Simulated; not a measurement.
# ThCl4 (I4_1/amd): the host for defect calculations

Aim: the runs on the perfect crystal ThCl4 (I4_1/amd) that a defect calculation needs first.

Calculated with an electronic-structure code; plane-wave PAW DFT, PBEsol; single point of the host's primitive cell on a dense mesh, in the first sound run; inputs show where later runs differ.

### 1. The starting structure

The structure is tetragonal, space group I4_1/amd (No. 141). The conventional cell has a = 8.448 Å, b = 8.448 Å, c = 7.497 Å, α = 90.00°, β = 90.00°, γ = 90.00°. Nearest to Th lie 8 Cl at 2.71 to 2.89 Å. Cl has 2 Th at 2.71 to 2.89 Å nearest. Farther neighbours and most contacts between anions are not listed.

### 2. Primitive cell on a dense mesh

A dense mesh gives the host's converged energy, against which the supercell's sampling is tested.

The input, dense/input.yaml:

```yaml
crystal:
  lattice:
    - [-4.2238193255, 4.2238193255, 3.7485336042]
    - [4.2238193255, -4.2238193255, 3.7485336042]
    - [4.2238193255, 4.2238193255, -3.7485336042]
  atoms:
    - { symbol: Th, position: [0.75, 0.25, 0.5] }
    - { symbol: Th, position: [0.0, 0.0, 0.0] }
    - { symbol: Cl, position: [0.2413583748, 0.9268691302, 0.3144892446] }
    - { symbol: Cl, position: [0.6768691302, 0.8623798856, 0.1855107554] }
    - { symbol: Cl, position: [0.0731308698, 0.3876201144, 0.3144892446] }
    - { symbol: Cl, position: [0.5086416252, 0.3231308698, 0.1855107554] }
    - { symbol: Cl, position: [0.1376201144, 0.3231308698, 0.8144892446] }
    - { symbol: Cl, position: [0.0731308698, 0.7586416252, 0.6855107554] }
    - { symbol: Cl, position: [0.6123798856, 0.9268691302, 0.6855107554] }
    - { symbol: Cl, position: [0.6768691302, 0.4913583748, 0.8144892446] }
basis:
  ecutwfc: 420
  xc_grid: 2
hamiltonian:
  xc: pbesol
kpoints:
  mp_grid: { grid: [5, 5, 5] }
scf:
  occupations: { method: fermi_dirac, width: 0.01 }
  max_iter: 80
```

Command:

```bash
dft run input.yaml --threads 4 --pin off --max-ram 7536MiB --backend cpu --events-out ev --progress --plain --runs-dir out
```

Numbers of over 12 decimals in the logs are rounded to 6 here.

Log:

```text
Engine: dft, aarch64-unknown-linux-gnu
Pseudopotentials: kind: paw
Pseudopotential: Th, paw, valence charge 12, recommended cutoff 420 eV (normal), Th.paw
Pseudopotential: Cl, paw, valence charge 7, recommended cutoff 420 eV (normal), Cl.paw
Functional definition: PBEsol
  exchange = pbesol_x
  correlation = pbesol_c
Crystal: 10 atoms, lattice volume = 267.505 Å³
Basis set: ecut = 420 eV, 5229 PW (Γ), exchange–correlation on 96×96×96 points (8 copies of the dense FFT grid, shifted against one another)
Bands: 50, of which v1, the nominal top of the filled ones, is band 40 counted from 1 (39 counted from 0)
Symmetry: 16 space group operations
Space group: I41/amd (ITA 141), of the structure as read, at distance tolerance 6.4e-5 Å
k-points: 18 of 125
Non-local potential: Th, projectors of the file, l = 0: 3, l = 1: 2, l = 2: 2, l = 3: 3
Non-local potential: Cl, projectors of the file, l = 0: 2, l = 1: 2, l = 2: 2
PAW form: soft (Blöchl's): semilocal exchange-correlation on the pseudo side does not see the compensation charge
PAW frozen core: Th, regenerated for the run's functional, and the local potential with it (the file was generated under x = pbe(κ = 0.804, μ = 0.219515), c = pbe(β = 0.066725))
PAW frozen core: Cl, regenerated for the run's functional, and the local potential with it (the file was generated under x = pbe(κ = 0.804, μ = 0.219515), c = pbe(β = 0.066725))
PAW one-centre angular grid: Th, 590 points (default); XC on 64 Gauss nodes
PAW one-centre angular grid: Cl, 110 points (default); XC on 64 Gauss nodes
Initial density: superposition of atomic densities (neutral atoms: chi_scale 0, normalization atom), corrected by the library's trained network
Initial wavefunctions: pseudopotential atomic-orbital guess
Functional: x = pbesol(κ = 0.804, μ = 0.123457), c = pbesol(β = 0.046)
SCF iter   1: F=—  HF=-34620.372591 eV  |F-HF|=—  |Δ(HF+E_count)|=         —  Δρ=5.58e-3  dr2=1.04e-1  ethr=1.77e-3  ⟨swp⟩=5.3  Hψ=3388  notcnv=0
preconditioner: auto → Resta (q_TF=auto, 2.231 Å⁻¹)  ε∞=4.7  [insulator: Δε(μ)=3.582 eV  Ē_g=10.335 eV  σ=0.010 eV  W_gap=1.00  n_scr=46 (ndim 8)  ℏωp=19.8 eV  f_vac=0.061  D(μ)=0.00/eV (n_scr^D=0)  ε∞_Penn≈4.7]
SCF iter   2: F=—  HF=-34620.354060 eV  |F-HF|=—  |Δ(HF+E_count)|=   1.85e-2  Δρ=2.23e-3  dr2=8.63e-3  ethr=1.30e-4  ⟨swp⟩=3.0  Hψ=1720  notcnv=0  defer=46
SCF iter   3: F=—  HF=-34620.357431 eV  |F-HF|=—  |Δ(HF+E_count)|=   3.37e-3  Δρ=9.02e-4  dr2=1.35e-3  ethr=1.08e-5  ⟨swp⟩=3.6  Hψ=1704  notcnv=0  defer=28
automatic band count: iteration 3 solves 49 bands in place of 50: the levels show a gap, and the empty bands left out lie too high to hold charge; the band table lists the bands solved (type scf.n_extra_bands for more)
SCF iter   4: F=—  HF=-34620.358456 eV  |F-HF|=—  |Δ(HF+E_count)|=   1.02e-3  Δρ=1.05e-4  dr2=3.85e-5  ethr=1.69e-6  ⟨swp⟩=2.3  Hψ=1463  notcnv=0  defer=28
SCF iter   5: F=—  HF=-34620.358324 eV  |F-HF|=—  |Δ(HF+E_count)|=   1.32e-4  Δρ=3.10e-5  dr2=3.79e-6  ethr=4.82e-8  ⟨swp⟩=2.0  Hψ=1465  notcnv=0  defer=28
SCF iter   6: F=—  HF=-34620.358331 eV  |F-HF|=—  |Δ(HF+E_count)|=   6.82e-6  Δρ=7.41e-6  dr2=3.43e-7  ethr=4.73e-9  ⟨swp⟩=2.0  Hψ=1340  notcnv=0  defer=28
SCF iter   7: F=-34620.358332 eV  HF=-34620.358332 eV  |F-HF|=1.22e-8  |Δ(HF+E_count)|=   4.81e-7  Δρ=1.98e-6  dr2=1.24e-8  ethr=3.34e-10  ⟨swp⟩=2.2  Hψ=1678  notcnv=0
SCF 1 converged in 7 iterations: F = -34620.358332 eV  dr2 = 1.24e-8
  greatest PAW one-centre occupation: 0.980 electrons in one spin orbital (limit 2), on the Th atom at site 1 (counted from 0), in its partial waves of l = 0
SCF converged after 7 iterations
Free energy (F): -34620.358332 eV
Harris-Foulkes:  -34620.358332 eV  (|F-HF|=1.22e-8)
Internal energy: -34620.358332 eV  (E = F + TS)
E sigma→0 (E₀):  -34620.358332 eV
Fermi energy:    6.036469 eV
--- Per-component energies (eV) ---
  E_band       = -308.726616
  E_kinetic    = 1739.325472
  E_local      = -3140.289126  (includes V_loc(G=0)·N_el)
  E_nonlocal   = 550.410399
  E_hartree    = 970.927044
  E_xc         = -1620.616144
  E_vxc        = -1327.315666  (∫ρ·V_xc dr)
  E_paw        = -28881.152072  (= ΣΔE_a)
  E_vpaw       = -72.713690  (= ΣTr[D̂ρ^β])
  E_aug_tail   = 0.000750  (compensation charges beyond the density's cutoff)
  E_ewald      = -4239.866769
  E_core_change = 0.902114  (= ΣΔE_core)
  E_smearing   = -0.000000  (= −TS)
  E_closure    = -0.000000  (closes the sum)
  Σ components = -34620.358332   (vs F -34620.358332, Δ=0.00e0)
```

Run time: 3.1 s. Hardware: 4 threads of Arm Neoverse V1, shared host; peak memory 0.75 GiB.

Reading the cycles: dr2 is the Hartree energy of the density residual (eV), the measure of convergence; HF is the Harris–Foulkes estimate of the energy, which meets the free energy F at convergence.

### 3. Self-consistent run

This step: plane-wave PAW DFT, PBEsol; single point of the defect-free supercell, a test of its k-points.

System of this step: ThCl4 (I4_1/amd). Symmetry: I4_1/amd, No. 141, tetragonal system. The conventional cell has a = 8.448 Å, b = 8.448 Å, c = 7.497 Å, α = 90.00°, β = 90.00°, γ = 90.00°. Th has 8 Cl at 2.71 to 2.89 Å nearest. Nearest to Cl lie 2 Th at 2.71 to 2.89 Å. Farther neighbours and most contacts between anions are not listed.

The input, pristine.sampling/input.yaml:

```yaml
crystal:
  lattice:
    - [0.0, 8.4476386511, 7.4970672084]
    - [8.4476386511, 0.0, 7.4970672084]
    - [8.4476386511, 8.4476386511, 0.0]
  atoms:
    - { symbol: Th, position: [0.125, 0.625, 0.875] }
    - { symbol: Th, position: [0.375, 0.875, 0.125] }
    - { symbol: Th, position: [0.625, 0.125, 0.375] }
    - { symbol: Th, position: [0.875, 0.375, 0.625] }
    - { symbol: Th, position: [0.0, 0.0, 0.0] }
    - { symbol: Th, position: [0.25, 0.25, 0.25] }
    - { symbol: Th, position: [0.5, 0.5, 0.5] }
    - { symbol: Th, position: [0.75, 0.75, 0.75] }
    - { symbol: Cl, position: [0.1206791874, 0.8061899428, 0.1938100572] }
    - { symbol: Cl, position: [0.3706791874, 0.0561899428, 0.4438100572] }
    - { symbol: Cl, position: [0.6206791874, 0.3061899428, 0.6938100572] }
    - { symbol: Cl, position: [0.8706791874, 0.5561899428, 0.9438100572] }
    - { symbol: Cl, position: [0.2456791874, 0.4311899428, 0.7543208126] }
    - { symbol: Cl, position: [0.4956791874, 0.6811899428, 0.0043208126] }
    - { symbol: Cl, position: [0.7456791874, 0.9311899428, 0.2543208126] }
    - { symbol: Cl, position: [0.9956791874, 0.1811899428, 0.5043208126] }
    - { symbol: Cl, position: [0.1293208126, 0.4438100572, 0.3706791874] }
    - { symbol: Cl, position: [0.3793208126, 0.6938100572, 0.6206791874] }
    - { symbol: Cl, position: [0.6293208126, 0.9438100572, 0.8706791874] }
    - { symbol: Cl, position: [0.8793208126, 0.1938100572, 0.1206791874] }
    - { symbol: Cl, position: [0.0043208126, 0.8188100572, 0.6811899428] }
    - { symbol: Cl, position: [0.2543208126, 0.0688100572, 0.9311899428] }
    - { symbol: Cl, position: [0.5043208126, 0.3188100572, 0.1811899428] }
    - { symbol: Cl, position: [0.7543208126, 0.5688100572, 0.4311899428] }
    - { symbol: Cl, position: [0.0688100572, 0.2543208126, 0.7456791874] }
    - { symbol: Cl, position: [0.3188100572, 0.5043208126, 0.9956791874] }
    - { symbol: Cl, position: [0.5688100572, 0.7543208126, 0.2456791874] }
    - { symbol: Cl, position: [0.8188100572, 0.0043208126, 0.4956791874] }
    - { symbol: Cl, position: [0.1938100572, 0.8793208126, 0.8061899428] }
    - { symbol: Cl, position: [0.4438100572, 0.1293208126, 0.0561899428] }
    - { symbol: Cl, position: [0.6938100572, 0.3793208126, 0.3061899428] }
    - { symbol: Cl, position: [0.9438100572, 0.6293208126, 0.5561899428] }
    - { symbol: Cl, position: [0.0561899428, 0.3706791874, 0.1293208126] }
    - { symbol: Cl, position: [0.3061899428, 0.6206791874, 0.3793208126] }
    - { symbol: Cl, position: [0.5561899428, 0.8706791874, 0.6293208126] }
    - { symbol: Cl, position: [0.8061899428, 0.1206791874, 0.8793208126] }
    - { symbol: Cl, position: [0.1811899428, 0.9956791874, 0.3188100572] }
    - { symbol: Cl, position: [0.4311899428, 0.2456791874, 0.5688100572] }
    - { symbol: Cl, position: [0.6811899428, 0.4956791874, 0.8188100572] }
    - { symbol: Cl, position: [0.9311899428, 0.7456791874, 0.0688100572] }
basis:
  ecutwfc: 420
  xc_grid: 2
hamiltonian:
  xc: pbesol
kpoints:
  mp_grid: { grid: [1, 1, 1] }
scf:
  occupations: { method: fermi_dirac, width: 0.01 }
  max_iter: 80
```

Log:

```text
[...]
Crystal: 40 atoms, lattice volume = 1070.020 Å³
Basis set: ecut = 420 eV, 20853 PW (Γ), exchange–correlation on 160×160×160 points (8 copies of the dense FFT grid, shifted against one another)
Bands: 200, of which v1, the nominal top of the filled ones, is band 160 counted from 1 (159 counted from 0)
Symmetry: 64 space group operations
[...]
k-points: 1
[...]
SCF iter   1: F=—  HF=-138481.472232 eV  |F-HF|=—  |Δ(HF+E_count)|=         —  Δρ=5.56e-3  dr2=4.11e-1  ethr=1.77e-3  ⟨swp⟩=6.0  Hψ=782  notcnv=0
[...]
SCF iter   7: F=-138481.421003 eV  HF=-138481.421003 eV  |F-HF|=6.08e-8  |Δ(HF+E_count)|=   2.34e-6  Δρ=2.07e-6  dr2=6.45e-8  ethr=3.13e-10  ⟨swp⟩=2.0  Hψ=357  notcnv=0
SCF 1 converged in 7 iterations: F = -138481.421003 eV  dr2 = 6.45e-8
[...]
SCF converged after 7 iterations
Free energy (F): -138481.421003 eV
[...]
Internal energy: -138481.421003 eV  (E = F + TS)
E sigma→0 (E₀):  -138481.421003 eV
Fermi energy:    6.050559 eV
[...]
```

The job ended after 4.1 s (4 threads; peak memory 1.1 GiB).

Numbers from this step:

```
energy over dense mesh : 3.08e-4 eV/atom
```

### 4. Defect free supercell relaxed from its symmetric sites

This cell, the one that will hold the defects, is built from the relaxed host. Its coarser k-points can move the atoms a little, so it is relaxed from the symmetric sites, as the reference for the test of stability.

This step: plane-wave PAW DFT, PBEsol; relaxation of the defect-free supercell from its symmetric sites.

pristine.symmetric/input.yaml, as its differences from pristine.sampling/input.yaml of step 3:

```diff
@@ -56 +56,12 @@
   max_iter: 80
+output:
+  forces: true
+relax:
+  f_tol: 0.01
+  max_steps: 60
+  escape_saddle: false
+checkpoint:
+  write: "../pristine.symmetric.run"
+  compress: false
+  write_wavefunctions: false
+  write_every: 100000
```

Log:

```text
[... repeated set-up lines and file paths are left out, and long positions are rounded to six places ...]
[...]
Crystal: 40 atoms, lattice volume = 1070.020 Å³
Basis set: ecut = 420 eV, 20853 PW (Γ), exchange–correlation on 160×160×160 points (8 copies of the dense FFT grid, shifted against one another)
Bands: 200, of which v1, the nominal top of the filled ones, is band 160 counted from 1 (159 counted from 0)
Symmetry: 64 space group operations
[...]
k-points: 1
[...]
SCF iter   1: F=—  HF=-138481.472232 eV  |F-HF|=—  |Δ(HF+E_count)|=         —  Δρ=5.56e-3  dr2=4.11e-1  ethr=1.77e-3  ⟨swp⟩=6.0  Hψ=782  notcnv=0
[...]
SCF iter   6: F=-138481.421002 eV  HF=-138481.421000 eV  |F-HF|=2.00e-6  |Δ(HF+E_count)|=   2.20e-5  Δρ=7.95e-6  dr2=1.27e-6  ethr=7.81e-10  ⟨swp⟩=4.0  Hψ=684  notcnv=0
SCF 1 converged in 6 iterations: F = -138481.421002 eV  dr2 = 1.27e-6
[...]
relax step   1: F+E_penalty+E_count = -138481.42100219 eV  Δ(F+E_penalty+E_count) = +0.000e0 eV  max|allowed force component| = 7.997e-3 eV/Å  Δτ_max = 0.0000 Å  (6 SCF iters, dr2 threshold 2.50e-6 eV, accepted)
[...]
iter 1 solved again at ethr=3.97e-10 eV; its pass at ethr=3.10e-3 eV (dr2=1.27e-6 eV) is discarded
[...]
SCF iter   3: F=-138481.421003 eV  HF=-138481.421003 eV  |F-HF|=8.82e-9  |Δ(HF+E_count)|=   1.23e-6  Δρ=1.18e-6  dr2=3.81e-8  ethr=3.13e-11  ⟨swp⟩=3.0  Hψ=684  notcnv=0
SCF 2 converged in 3 iterations: F = -138481.421003 eV  dr2 = 3.81e-8
relax step   2: F+E_penalty+E_count = -138481.42100261 eV  Δ(F+E_penalty+E_count) = -4.162e-7 eV  max|allowed force component| = 7.971e-3 eV/Å  Δτ_max = 0.0000 Å  (3 SCF iters, accepted)
SCF converged after 3 iterations
Free energy (F): -138481.421003 eV
[...]
Internal energy: -138481.421003 eV  (E = F + TS)
E sigma→0 (E₀):  -138481.421003 eV
Fermi energy:    6.050601 eV
[...]
--- Forces (eV/Å), atoms counted from 1 ---
  atom   1  Th    -0.00000000     0.00000000     0.00000000
  atom   2  Th    -0.00000000    -0.00000000     0.00000000
  atom   3  Th    -0.00000000     0.00000000    -0.00000000
  atom   4  Th    -0.00000000     0.00000000    -0.00000000
  atom   5  Th    -0.00000000    -0.00000000    -0.00000000
  atom   6  Th    -0.00000000    -0.00000000    -0.00000000
  atom   7  Th    -0.00000000     0.00000000     0.00000000
  atom   8  Th    -0.00000000    -0.00000000     0.00000000
  atom   9  Cl    -0.00000000     0.00160931    -0.00797093
  atom  10  Cl    -0.00000000     0.00160931    -0.00797093
  atom  11  Cl    -0.00000000     0.00160931    -0.00797093
  atom  12  Cl    -0.00000000     0.00160931    -0.00797093
  atom  13  Cl    -0.00160931     0.00000000    -0.00797093
  atom  14  Cl    -0.00160931     0.00000000    -0.00797093
  atom  15  Cl    -0.00160931     0.00000000    -0.00797093
  atom  16  Cl    -0.00160931     0.00000000    -0.00797093
  atom  17  Cl     0.00160931     0.00000000     0.00797093
  atom  18  Cl     0.00160931     0.00000000     0.00797093
  atom  19  Cl     0.00160931     0.00000000     0.00797093
  atom  20  Cl     0.00160931     0.00000000     0.00797093
  atom  21  Cl    -0.00000000    -0.00160931     0.00797093
  atom  22  Cl     0.00000000    -0.00160931     0.00797093
  atom  23  Cl    -0.00000000    -0.00160931     0.00797093
  atom  24  Cl    -0.00000000    -0.00160931     0.00797093
  atom  25  Cl    -0.00000000     0.00160931     0.00797093
  atom  26  Cl    -0.00000000     0.00160931     0.00797093
  atom  27  Cl    -0.00000000     0.00160931     0.00797093
  atom  28  Cl    -0.00000000     0.00160931     0.00797093
  atom  29  Cl    -0.00160931    -0.00000000     0.00797093
  atom  30  Cl    -0.00160931    -0.00000000     0.00797093
  atom  31  Cl    -0.00160931     0.00000000     0.00797093
  atom  32  Cl    -0.00160931     0.00000000     0.00797093
  atom  33  Cl    -0.00000000    -0.00160931    -0.00797093
  atom  34  Cl    -0.00000000    -0.00160931    -0.00797093
  atom  35  Cl    -0.00000000    -0.00160931    -0.00797093
  atom  36  Cl    -0.00000000    -0.00160931    -0.00797093
  atom  37  Cl     0.00160931     0.00000000    -0.00797093
  atom  38  Cl     0.00160931     0.00000000    -0.00797093
  atom  39  Cl     0.00160931     0.00000000    -0.00797093
  atom  40  Cl     0.00160931    -0.00000000    -0.00797093
  max |Σ_I F_I| component: 5.20e-18 eV/Å
--- Relaxed structure (2 steps of the walk, 2 accepted, 0 SCFs on fresh bases) ---
  F+E_penalty+E_count = -138481.42100261 eV   max|allowed force component| = 7.971e-3 eV/Å
  atoms:
    - { symbol: Th, position: [0.125, 0.625000, 0.875000] }
    - { symbol: Th, position: [0.375, 0.875, 0.125000] }
    - { symbol: Th, position: [0.625000, 0.125000, 0.375000] }
    - { symbol: Th, position: [0.875, 0.375000, 0.625000] }
    - { symbol: Th, position: [0.0, 0.0, 0.0] }
    - { symbol: Th, position: [0.250000, 0.250000, 0.250000] }
    - { symbol: Th, position: [0.500000, 0.500000, 0.500000] }
    - { symbol: Th, position: [0.750000, 0.750000, 0.750000] }
    - { symbol: Cl, position: [0.120679, 0.806190, 0.1938100572] }
    - { symbol: Cl, position: [0.370679, 0.056190, 0.443810] }
    - { symbol: Cl, position: [0.6206791874, 0.306190, 0.693810] }
    - { symbol: Cl, position: [0.8706791874, 0.5561899428, 0.943810] }
    - { symbol: Cl, position: [0.245679, 0.431190, 0.754321] }
    - { symbol: Cl, position: [0.495679, 0.681190, 0.004321] }
    - { symbol: Cl, position: [0.745679, 0.931190, 0.254321] }
    - { symbol: Cl, position: [0.995679, 0.181190, 0.504321] }
    - { symbol: Cl, position: [0.129321, 0.443810, 0.370679] }
    - { symbol: Cl, position: [0.379321, 0.693810, 0.620679] }
    - { symbol: Cl, position: [0.6293208126, 0.9438100572, 0.870679] }
    - { symbol: Cl, position: [0.8793208126, 0.1938100572, 0.120679] }
    - { symbol: Cl, position: [0.004321, 0.818810, 0.681190] }
    - { symbol: Cl, position: [0.254321, 0.068810, 0.931190] }
    - { symbol: Cl, position: [0.5043208126, 0.318810, 0.181190] }
    - { symbol: Cl, position: [0.754321, 0.568810, 0.431190] }
    - { symbol: Cl, position: [0.068810, 0.254321, 0.745679] }
    - { symbol: Cl, position: [0.318810, 0.504321, 0.995679] }
    - { symbol: Cl, position: [0.568810, 0.754321, 0.245679] }
    - { symbol: Cl, position: [0.818810, 0.004321, 0.495679] }
    - { symbol: Cl, position: [0.193810, 0.879321, 0.806190] }
    - { symbol: Cl, position: [0.4438100572, 0.129321, 0.0561899428] }
    - { symbol: Cl, position: [0.693810, 0.379321, 0.3061899428] }
    - { symbol: Cl, position: [0.9438100572, 0.6293208126, 0.556190] }
    - { symbol: Cl, position: [0.056190, 0.370679, 0.1293208126] }
    - { symbol: Cl, position: [0.306190, 0.620679, 0.3793208126] }
    - { symbol: Cl, position: [0.5561899428, 0.8706791874, 0.629321] }
    - { symbol: Cl, position: [0.806190, 0.1206791874, 0.8793208126] }
    - { symbol: Cl, position: [0.1811899428, 0.9956791874, 0.3188100572] }
    - { symbol: Cl, position: [0.4311899428, 0.245679, 0.568810] }
    - { symbol: Cl, position: [0.681190, 0.495679, 0.8188100572] }
    - { symbol: Cl, position: [0.9311899428, 0.7456791874, 0.068810] }
```

The job ended after 6.7 s (4 threads; peak memory 1.1 GiB).

No atom moved by 0.005 Å in the relaxation.

(Continued in part 2 of 2.)

[Logs are printed without paths, hosts, clocks, repeated set-up lines and the standing remarks that a program may print on its own settings, such as how far it seeks lower states.]

[Hosts, paths, dates, database ids (printed as entryN), source tags and the programs' standing remarks are cut or masked in the printed files.]

[Runs of the host that timed out are not shown.]

[For some hosts the program warned that the k-mesh of the response run may be too coarse for force constants and the static dielectric constant; such warnings are not always shown.]
